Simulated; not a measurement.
**Where C_O puts its levels in the gap of ThSO (P4/nmm)**

Aim: at which Fermi levels does C_O in ThSO (P4/nmm) change its charge? The model is a cell of 48 host atoms with 1 O taken out and 1 C put in.

Method: place-levels on r2SCAN runs: charge-transition levels and formation energies with image-charge correction and potential alignment at the atomic sites.

## Step 1: The starting structure

The cell holds 48 atoms: 16 Th, 16 S, 15 O and 1 C. Its edges and angles: a = 7.954 Å, b = 7.954 Å, c = 13.544 Å, α = 90.0°, β = 90.0°, γ = 90.0°. It derives from ThSO (space group P4/nmm). Nearest the centre at fractional (0.500, 0.500, 0.500): C47 at 0.00 Å, Th44 at 2.40 Å, Th32 at 2.40 Å, Th13 at 2.40 Å, Th37 at 2.40 Å, O24 at 2.81 Å, O48 at 2.81 Å, O12 at 2.81 Å.

Structure file:

```xyz
48
Lattice="7.9538 0.0000 0.0000 0.0000 7.9538 0.0000 0.0000 0.0000 13.5444" Properties=species:S:1:pos:R:3 pbc="T T T"
Th    1.9884    0.0000    5.4214
Th    0.0000    1.9884    1.3509
S     0.0000    1.9884    4.3296
S     1.9884    0.0000    2.4426
O     0.0000    0.0000    0.0000
O     1.9884    1.9884    0.0000
Th    1.9884    0.0000   12.1936
Th    0.0000    1.9884    8.1231
S     0.0000    1.9884   11.1019
S     1.9884    0.0000    9.2148
O     0.0000    0.0000    6.7722
O     1.9884    1.9884    6.7722
Th    1.9884    3.9769    5.4214
Th    0.0000    5.9653    1.3509
S     0.0000    5.9653    4.3296
S     1.9884    3.9769    2.4426
O     0.0000    3.9769    0.0000
O     1.9884    5.9653    0.0000
Th    1.9884    3.9769   12.1936
Th    0.0000    5.9653    8.1231
S     0.0000    5.9653   11.1019
S     1.9884    3.9769    9.2148
O     0.0000    3.9769    6.7722
O     1.9884    5.9653    6.7722
Th    5.9653    0.0000    5.4214
Th    3.9769    1.9884    1.3509
S     3.9769    1.9884    4.3296
S     5.9653    0.0000    2.4426
O     3.9769    0.0000    0.0000
O     5.9653    1.9884    0.0000
Th    5.9653    0.0000   12.1936
Th    3.9769    1.9884    8.1231
S     3.9769    1.9884   11.1019
S     5.9653    0.0000    9.2148
O     3.9769    0.0000    6.7722
O     5.9653    1.9884    6.7722
Th    5.9653    3.9769    5.4214
Th    3.9769    5.9653    1.3509
S     3.9769    5.9653    4.3296
S     5.9653    3.9769    2.4426
O     3.9769    3.9769    0.0000
O     5.9653    5.9653    0.0000
Th    5.9653    3.9769   12.1936
Th    3.9769    5.9653    8.1231
S     3.9769    5.9653   11.1019
S     5.9653    3.9769    9.2148
C     3.9769    3.9769    6.7722
O     5.9653    5.9653    6.7722
```

The host's dielectric constants go in as inputs: (7.75, 7.75, 7.21) for the electrons alone, (26.59, 26.59, 20.78) with the ions, from a response run on this crystal (DFPT, PBEsol) at that run's own cell.

The cell's shortest repeat is 8.0 Å.

## Step 2: The runs of each charge state

Levels follow from differences of total energies between charge states, each relaxed by itself.

Random displacements of about 0.05 Å break the site symmetry at the start, so that the relaxation can reach a distorted minimum if there is one. Forces are taken at the zone centre alone. The cell holds 2 electrons more than the neutral one, with a uniform background that keeps it neutral on the whole.

The sampling was tested on the host first: at the k-points planned (1x1x1 Gamma-centred) its energy lies 0.041 eV an atom from the dense-mesh value, so the final energies take a denser sampling.

One of the inputs; charge, spin and start change from state to state.

qm2.relax/input.yaml

```yaml
crystal:
  lattice:
    - [3.97688746, 0.0, 0.0]
    - [0.0, 3.97688746, 0.0]
    - [0.0, 0.0, 6.77222474]
  atoms:
    - { symbol: Th, position: [0.5, 0.0, 0.80053] }
    - { symbol: Th, position: [0.0, 0.5, 0.19947] }
    - { symbol: S, position: [0.0, 0.5, 0.63932213] }
    - { symbol: S, position: [0.5, 0.0, 0.36067787] }
    - { symbol: O, position: [0.0, 0.0, 0.0] }
    - { symbol: O, position: [0.5, 0.5, 0.0] }
  supercell: [2, 2, 2]
  defects: [{ substitution: { at: 46, symbol: C } }]
total_charge: -2
basis:
  ecutwfc: 500
  xc_grid: 2
hamiltonian:
  xc: r2scan
kpoints:
  mp_grid: { grid: [1, 1, 1] }
scf:
  occupations: { method: fixed }
  max_iter: 80
output:
  forces: true
  charged_corrections:
    epsilon: [7.75, 7.75, 7.21]
    static_epsilon: [26.59, 26.59, 20.78]
relax:
  f_tol: 0.02
  max_steps: 80
  random_displacement: { amplitude: 0.05, seed: 7187 }
checkpoint:
  write: "../qm2.relax.run"
  compress: false
  write_wavefunctions: true
  write_every: 100000
```

On the command line:

```bash
$ dft run input.yaml --threads 4 --pin off --max-ram 7536MiB --backend cpu --events-out ev --progress --plain --runs-dir out
```

The relaxed structure is kept and the sampling changed to a 2×2×2 shifted mesh.

The run of this state that the levels use, under r2SCAN:

qm2.point/input.yaml

```yaml
crystal:
  checkpoint: "../qm2.relax.run"
  host: checkpoint
total_charge: -2
basis:
  ecutwfc: 500
  xc_grid: 2
hamiltonian:
  xc: r2scan
kpoints:
  mp_grid: { grid: [2, 2, 2], shift: [0.5, 0.5, 0.5] }
scf:
  occupations: { method: fermi_dirac, width: 0.01 }
  max_iter: 80
output:
  forces: true
  eigenvalues: true
  charged_corrections:
    epsilon: [7.75, 7.75, 7.21]
    static_epsilon: [26.59, 26.59, 20.78]
    defect_position: [0.5, 0.5, 0.5]
  eigenstates: { localisation: true }
  populations: true
checkpoint:
  read: "../qm2.relax.run"
  write: "../qm2.point.run"
  compress: false
  write_wavefunctions: false
  write_every: 100000
```

Relaxations under r2SCAN at the zone centre alone; times on 4 threads of Arm Neoverse V1, shared host:

| charge | moment (μB) | occupations | outcome | steps | largest displacement against the far atoms (Å) | time |
| --- | --- | --- | --- | --- | --- | --- |
| −2 | 0 | fixed | converged | 5 | 0.07 | 57 s |
| −1 | 1 | fixed | converged | 8 | 0.11 | 3.7 min |
| 0 | 0 | fixed | not converged | - | - | 54 s |
| 0 | 0 | fermi-dirac | converged | 17 | 0.74 | 2.6 min |
| 0 | 2 | fixed | converged | 8 | 0.09 | 3.4 min |
| −2 | 2 | fixed | converged | 8 | 0.11 | 3.7 min |

Single points under r2SCAN at a 2×2×2 shifted mesh; times on 4 threads of Arm Neoverse V1, shared host:

| charge | moment (μB) | occupations | outcome | time |
| --- | --- | --- | --- | --- |
| −2 | 0 | fermi-dirac | converged | 1.9 min |
| −1 | 1 | fermi-dirac | converged | 5.3 min |
| 0 | 0 | fermi-dirac | converged | 2 min |
| 0 | 2 | fermi-dirac | converged | 5.2 min |
| −2 | 2 | fermi-dirac | converged | 5.2 min |

Distances (Å) from C47 to the nearest atoms after relaxation with r2SCAN:

| charge | moment (μB) | 1. | 2. | 3. | 4. | 5. | 6. |
| --- | --- | --- | --- | --- | --- | --- | --- |
| −2 | 0 | Th 2.33 | Th 2.34 | Th 2.34 | Th 2.34 | O 2.87 | O 2.87 |
| −2 | 2 | Th 2.33 | Th 2.41 | Th 2.41 | Th 2.42 | O 2.85 | O 2.86 |
| −1 | 1 | Th 2.33 | Th 2.41 | Th 2.41 | Th 2.42 | O 2.86 | O 2.86 |
| 0 | 0 | S 1.85 | Th 2.35 | Th 2.35 | Th 2.44 | O 2.76 | O 2.76 |
| 0 | 2 | Th 2.44 | Th 2.44 | Th 2.45 | Th 2.45 | O 2.79 | O 2.84 |

## Step 3: Placing the levels, r2SCAN

A charged cell interacts with its images and the background, and its potential has another zero than the host's. place-levels removes the first by a point-charge model, screened by the static dielectric constant since the ions have relaxed around the charge, and the second by comparing potentials at atoms far from the defect.

The host is a run of the defect-free crystal in the same cutoffs, grids and k-points, so that basis and sampling errors cancel in part in the differences. The host is run in a cell of 6 atoms on a matching mesh. Its band edges are searched through the zone by a band path, so the gap is smaller than, or equal to, that on the mesh. Chemical potentials are energies per atom of O (O2 molecule) and C (diamond), run with the same functional and cutoff. Carbon is taken as diamond, which semilocal functionals can put about 0.1 eV an atom over graphite.

levels.point.yaml

```yaml
host:
  run: host.point.run
states: [qm2.point.run, qm1_M1.point.run, q0.point.run, q0_M2.point.run, qm2_M2.point.run]
geometry_from:
  qm2.point.run: qm2.relax.run
  qm1_M1.point.run: qm1_M1.relax.run
  q0.point.run: q0.relax_smeared.run
  q0_M2.point.run: q0_M2.relax.run
  qm2_M2.point.run: qm2_M2.relax.run
  host.point.run: host.relax.run
chemical_potentials:
  O:
    energy: -565.983079
    dataset: "<sha256 of the dataset>"
  C:
    energy: -251.555749
    dataset: <sha256 of the dataset>
epsilon: [7.75, 7.75, 7.21]
static_epsilon: [26.59, 26.59, 20.78]
vertical:
  - { from: qm2.point.run, to: qm2.point_neutral.run }
  - { from: qm1_M1.point.run, to: qm1_M1.point_neutral.run }
  - { from: qm2_M2.point.run, to: qm2_M2.point_neutral.run }
```

On the command line:

```bash
$ dft place-levels levels.point.yaml -- --threads 4 --pin off --max-ram 7536MiB
```

Numbers of over 12 decimals in the logs are rounded to 6 here.

The program printed:

```text
[... repeated set-up lines and file paths are left out, and long positions are rounded to six places ...]
(0/-1) 0.765 eV above the valence edge, 0.746 eV under the conduction edge
(-1/-2) 0.907 eV above the valence edge, 0.604 eV under the conduction edge
formation energy of charge 0: +8.764 eV with the Fermi level at the valence edge
formation energy of charge -1: +9.529 eV with the Fermi level at the valence edge
formation energy of charge -2: +10.436 eV with the Fermi level at the valence edge
vertical -2 to 0: no energy, since no alignment is typed
  the change from vertical[0].from (qm2.point.run) to vertical[0].to (qm2.point_neutral.run): by its potential at epsilon [7.75, 7.75, 7.21] it stands at 0.499 0.500 0.500, with an rms radius of about 4.1 Å (2.0 2.0 2.9 Å across the planes of the cell's [...]
vertical -1 to 0: no energy, since no alignment is typed
  the change from vertical[1].from (qm1_M1.point.run) to vertical[1].to (qm1_M1.point_neutral.run): by its spins about the atoms it stands at 0.498 0.499 0.493, with an rms radius of about 2.3 Å (1.5 1.0 1.5 Å across the planes of the cell's vectors); [...]
vertical -2 to 0: no energy, since no alignment is typed
  the change from vertical[2].from (qm2_M2.point.run) to vertical[2].to (qm2_M2.point_neutral.run): by its potential at epsilon [7.75, 7.75, 7.21] it stands at 0.500 0.525 0.604, with an rms radius of about 6.7 Å (2.5 2.7 5.5 Å across the planes of the cell's [...]
  edges by r2scan, gap 1.511 eV; the host is sampled to repeats of 22.50 Å
  the defect's cells are sampled to repeats of 22.50 Å, like sampling
  charge 0: +0.000 eV for its dipole among its images, +0.416 omitted
  charge -1: -235286.8655 eV with its correction of +0.075 eV, at epsilon [26.59, 26.59, 20.78], aligned at sites: -0.0022 eV, mean over 35 atomic sites at or beyond 3.98 Å from the defect at [0.5000, 0.5000, 0.5000], with +0.000000 for the charge's moments [...]
  charge -2: -235273.9317 eV with its correction of +0.273 eV, at epsilon [26.59, 26.59, 20.78], aligned at sites: +0.0083 eV, mean over 35 atomic sites at or beyond 3.98 Å from the defect at [0.5000, 0.5000, 0.5000], with +0.000000 for the charge's moments [...]
  charge 0: states[3] (q0_M2.point.run) stands 0.161 eV higher, with a moment of 2.00 μB against 0.00
  charge -2: states[4] (qm2_M2.point.run) stands 1.257 eV higher, with a moment of 2.00 μB against 0.00
  of states[2] (q0.point.run): its alignment with the host at atomic sites is doubtful: the mean over the far sites moves by +0.1184 eV from their farther parts to their nearer, more than 0.05 eV. [...]
  of states[1] (qm1_M1.point.run): it parts from the run at its places by a charge that spreads by about 1.5 Å along one vector (1.4 Å or more is wide), by the spins about the atoms, where the cell does not tell a trapped carrier from a band state. [...]
  of states[0] (qm2.point.run): it parts from the run at its places by a charge that spreads by about 2 Å along one vector (1.4 Å or more is wide), by its potential at epsilon [7.75, 7.75, 7.21], taken for that of held ions (one typed too small widens it), [...]
  of states[3] (q0_M2.point.run): its displacements don't fall off away from the defect: farther atoms stand 0.029 Å off the host's places. [...]
  of states[4] (qm2_M2.point.run): it parts from the run at its places by a charge that spreads by about 5.5 Å along one vector (2.3 Å or more is wide), by its potential at epsilon [7.75, 7.75, 7.21], taken for that of held ions (one typed too small widens [...]
  of vertical[0].from (qm2.point.run): its displacements don't fall off away from the defect: farther atoms stand 0.044 Å off the host's places. [...]
  vertical[0].to (qm2.point_neutral.run): levels filled in part (TS 0.016 eV): its energy is of no whole electron's
  of vertical[0].to (qm2.point_neutral.run): its displacements don't fall off away from the defect: farther atoms stand 0.044 Å off the host's places. [...]
  of vertical[1].from (qm1_M1.point.run): its displacements don't fall off away from the defect: farther atoms stand 0.033 Å off the host's places. [...]
  vertical[1].to (qm1_M1.point_neutral.run): levels filled in part (TS 0.004 eV): its energy is of no whole electron's
  of vertical[1].to (qm1_M1.point_neutral.run): its displacements don't fall off away from the defect: farther atoms stand 0.033 Å off the host's places. [...]
  of vertical[2].from (qm2_M2.point.run): its displacements don't fall off away from the defect: farther atoms stand 0.027 Å off the host's places. [...]
  vertical[2].to (qm2_M2.point_neutral.run): levels filled in part (TS 0.004 eV): its energy is of no whole electron's
  of vertical[2].to (qm2_M2.point_neutral.run): its displacements don't fall off away from the defect: farther atoms stand 0.027 Å off the host's places. [...]
```

Run time: 0.48 s. Hardware: 4 threads of Arm Neoverse V1, shared host.

Levels between the charges placed, in eV above the valence top:

|  | gap (eV) | (0/−1) | (−1/−2) |
| --- | --- | --- | --- |
| r2SCAN | 1.51 | 0.77 | 0.91 |

Corrections by state:

| charge | moment (μB) | image terms and alignment (eV) | band filling (eV) | ε used | over the lowest of its charge, as the program ranks them, band filling apart (eV) |
| --- | --- | --- | --- | --- | --- |
| 0 | 0.0 | 0.000 | - | - | 0.000 |
| −1 | 1.0 | 0.075 | - | principal values (20.78, 26.59, 26.59) | 0.000 |
| −2 | 0.0 | 0.273 | - | principal values (20.78, 26.59, 26.59) | 0.000 |
| 0 | 2.0 | 0.000 | - | - | 0.161 |
| −2 | 2.0 | 0.121 | - | principal values (20.78, 26.59, 26.59) | 1.257 |

The charged structures listed were also run neutral, and place-levels reads from each pair, by the potential or the spins, how wide the charge is by which they differ; that can be the carrier of either run.

| charge | rms radius (Å) | spread where it is widest against the cell (Å) | wide from (Å) | reading |
| --- | --- | --- | --- | --- |
| −1 | 2.3 | 1.46 | 1.38 | wide |
| −2 | 4.1 | 1.99 | 1.38 | wide |

The neutral runs of these pairs need not share the spin of the lowest neutral state, and very wide values only mean spread over the cell.

From the program's caveats on the states, each cut to its opening words:

- charge 0: its alignment with the host at atomic sites is doubtful: the mean over the far sites moves by +0.1184 eV from their farther parts to their nearer, more than [...]
- charge 0: the far atoms show a dipole or second moment of the defect's charge, for which the correction takes or leaves out 0.416 eV: further moments aren't read, and [...]
- charge 0: its displacements don't fall off away from the defect: farther atoms stand 0.093 Å off the host's places
- charge −1 (1 μB): it parts from the run at its places by a charge that spreads by about 1.5 Å along one vector (1.4 Å or more is wide), by the spins about the atoms, where the [...]
- charge −1 (1 μB): its alignment with the host at atomic sites is doubtful: the mean over the far sites moves by +0.0555 eV from their farther parts to their nearer, more than [...]
- charge −1 (1 μB): the host's ions (past the first shell or, of a walk that freed a part, those that it held) aren't shown at rest: they stand up to 0.077 Å off their sites, 0.89 [...]
- charge −1 (1 μB): its displacements don't fall off away from the defect: farther atoms stand 0.033 Å off the host's places
- charge −1 (1 μB), 0 (2 μB), −2 (2 μB): flagged: stability check not made
- charge −2: it parts from the run at its places by a charge that spreads by about 2 Å along one vector (1.4 Å or more is wide), by its potential at epsilon [7.75, 7.75, [...]
- charge −2: its alignment with the host at atomic sites is doubtful: the mean over the far sites moves by +0.0644 eV from their farther parts to their nearer, more than [...]
- charge −2: its displacements don't fall off away from the defect: farther atoms stand 0.044 Å off the host's places
- charge 0 (2 μB): its displacements don't fall off away from the defect: farther atoms stand 0.029 Å off the host's places
- charge −2 (2 μB): it parts from the run at its places by a charge that spreads by about 5.5 Å along one vector (2.3 Å or more is wide), by its potential at epsilon [7.75, 7.75, [...]
- charge −2 (2 μB): its alignment with the host at atomic sites is doubtful: the mean over the far sites moves by -0.0812 eV from their farther parts to their nearer, more than [...]

Chemical potentials of the elements' reference phases, run alike. Formation energy by charge state (elemental references; gap 1.51 eV):

| charge | at valence top (eV) | at conduction bottom (eV) | correction included (eV) |
| --- | --- | --- | --- |
| 0 | 8.76 | 8.76 | 0.00 |
| −1 | 9.53 | 8.02 | 0.07 |
| −2 | 10.44 | 7.41 | 0.27 |

```tsv
Fermi level (eV)	lowest formation energy (eV)
0.00	8.76
0.14	8.76
0.27	8.76
0.41	8.76
0.55	8.76
0.69	8.76
0.82	8.70
0.96	8.51
1.10	8.24
1.24	7.96
1.37	7.69
1.51	7.41
```

## Step 4: Another choice

A choice is tested by changing it alone.

levels.try0.yaml is levels.point.yaml with these lines changed:

```diff
-epsilon: [7.75, 7.75, 7.21]
-static_epsilon: [26.59, 26.59, 20.78]
+epsilon: 10.06
+static_epsilon: 32.57
```

On the command line:

```bash
$ dft place-levels levels.try0.yaml -- --threads 4 --pin off --max-ram 7536MiB
```

The program printed:

```text
(0/-1) 0.762 eV above the valence edge, 0.749 eV under the conduction edge
(-1/-2) 0.899 eV above the valence edge, 0.612 eV under the conduction edge
formation energy of charge 0: +8.764 eV with the Fermi level at the valence edge
formation energy of charge -1: +9.526 eV with the Fermi level at the valence edge
formation energy of charge -2: +10.426 eV with the Fermi level at the valence edge
vertical -2 to 0: no energy, since no alignment is typed
vertical -1 to 0: no energy, since no alignment is typed
vertical -2 to 0: no energy, since no alignment is typed
  edges by r2scan, gap 1.511 eV; the host is sampled to repeats of 22.50 Å
[... the lines on each state left out ...]
```

Elapsed: 0.48 s, on 4 threads of Arm Neoverse V1, shared host.

The change: single dielectric constants in place of the tensors, a third over their means.

Levels in eV above the valence top; the changed ones are not the defect's:

|  | gap (eV) | (0/−1) | (−1/−2) |
| --- | --- | --- | --- |
| changed | 1.51 | 0.76 | 0.90 |
| as set up | 1.51 | 0.77 | 0.91 |

The largest shift is 0.01 eV.

## Step 5: Summary of results

| Quantity | Value |
| --- | --- |
| gap of the host | 1.51 eV (r2SCAN) |
| level (0/minus 1) | 0.77 eV above the valence top |
| level (minus 1/minus 2) | 0.91 eV above the valence top |
| lowest of the charges placed, just above the valence top (0.02 eV) | 0 |
| lowest of the charges placed, just below the conduction bottom (0.02 eV) | −2 |
| lowest formation energy at mid-gap of the charges run, elemental references | 8.76 eV |

In words: Of the charges placed (−2, −1 and 0), the lowest changes at 0.77 eV (0/−1) and 0.91 eV (−1/−2) above the valence top, in a gap of 1.51 eV. Charges above 0 and below −2 were not placed, so these runs say nothing of levels that involve them. States placed: 0 at 0 μB and 2 μB; −1 at 1 μB; −2 at 0 μB and 2 μB. Other spin states or structures, where not listed, weren't placed. C is taken at its element; compounds, which aren't counted here, bound the chemical potentials and would shift these formation energies. The program doubts the alignment of potentials for at least one state, a sign that the cell is small. Limits: the images are only 8.0 Å apart; r2SCAN makes the gap too small and tends to spread out bound carriers; where a gas molecule sets a chemical potential or the host's formation energy, its binding is uncorrected; spin–orbit coupling, which can matter with heavy atoms, is left out; force components of up to 0.25 eV/Å remain in a run at the final settings.

[Logs are printed without paths, hosts, clocks, repeated set-up lines and the standing remarks that a program may print on its own settings, such as how far it seeks lower states.]

[Hosts, paths, dates, database ids (printed as entryN), source tags and the programs' standing remarks are cut or masked in the printed files.]

[Where a table of states has a column of steps, it counts the stored structures, which are thinned; the runs took as many ionic steps or more.]

[A defect's name tells the site on which it was built; relaxed atoms can leave that site.]

[For some hosts the program warned that the k-mesh of the response run may be too coarse for force constants and the static dielectric constant; such warnings are not shown here.]
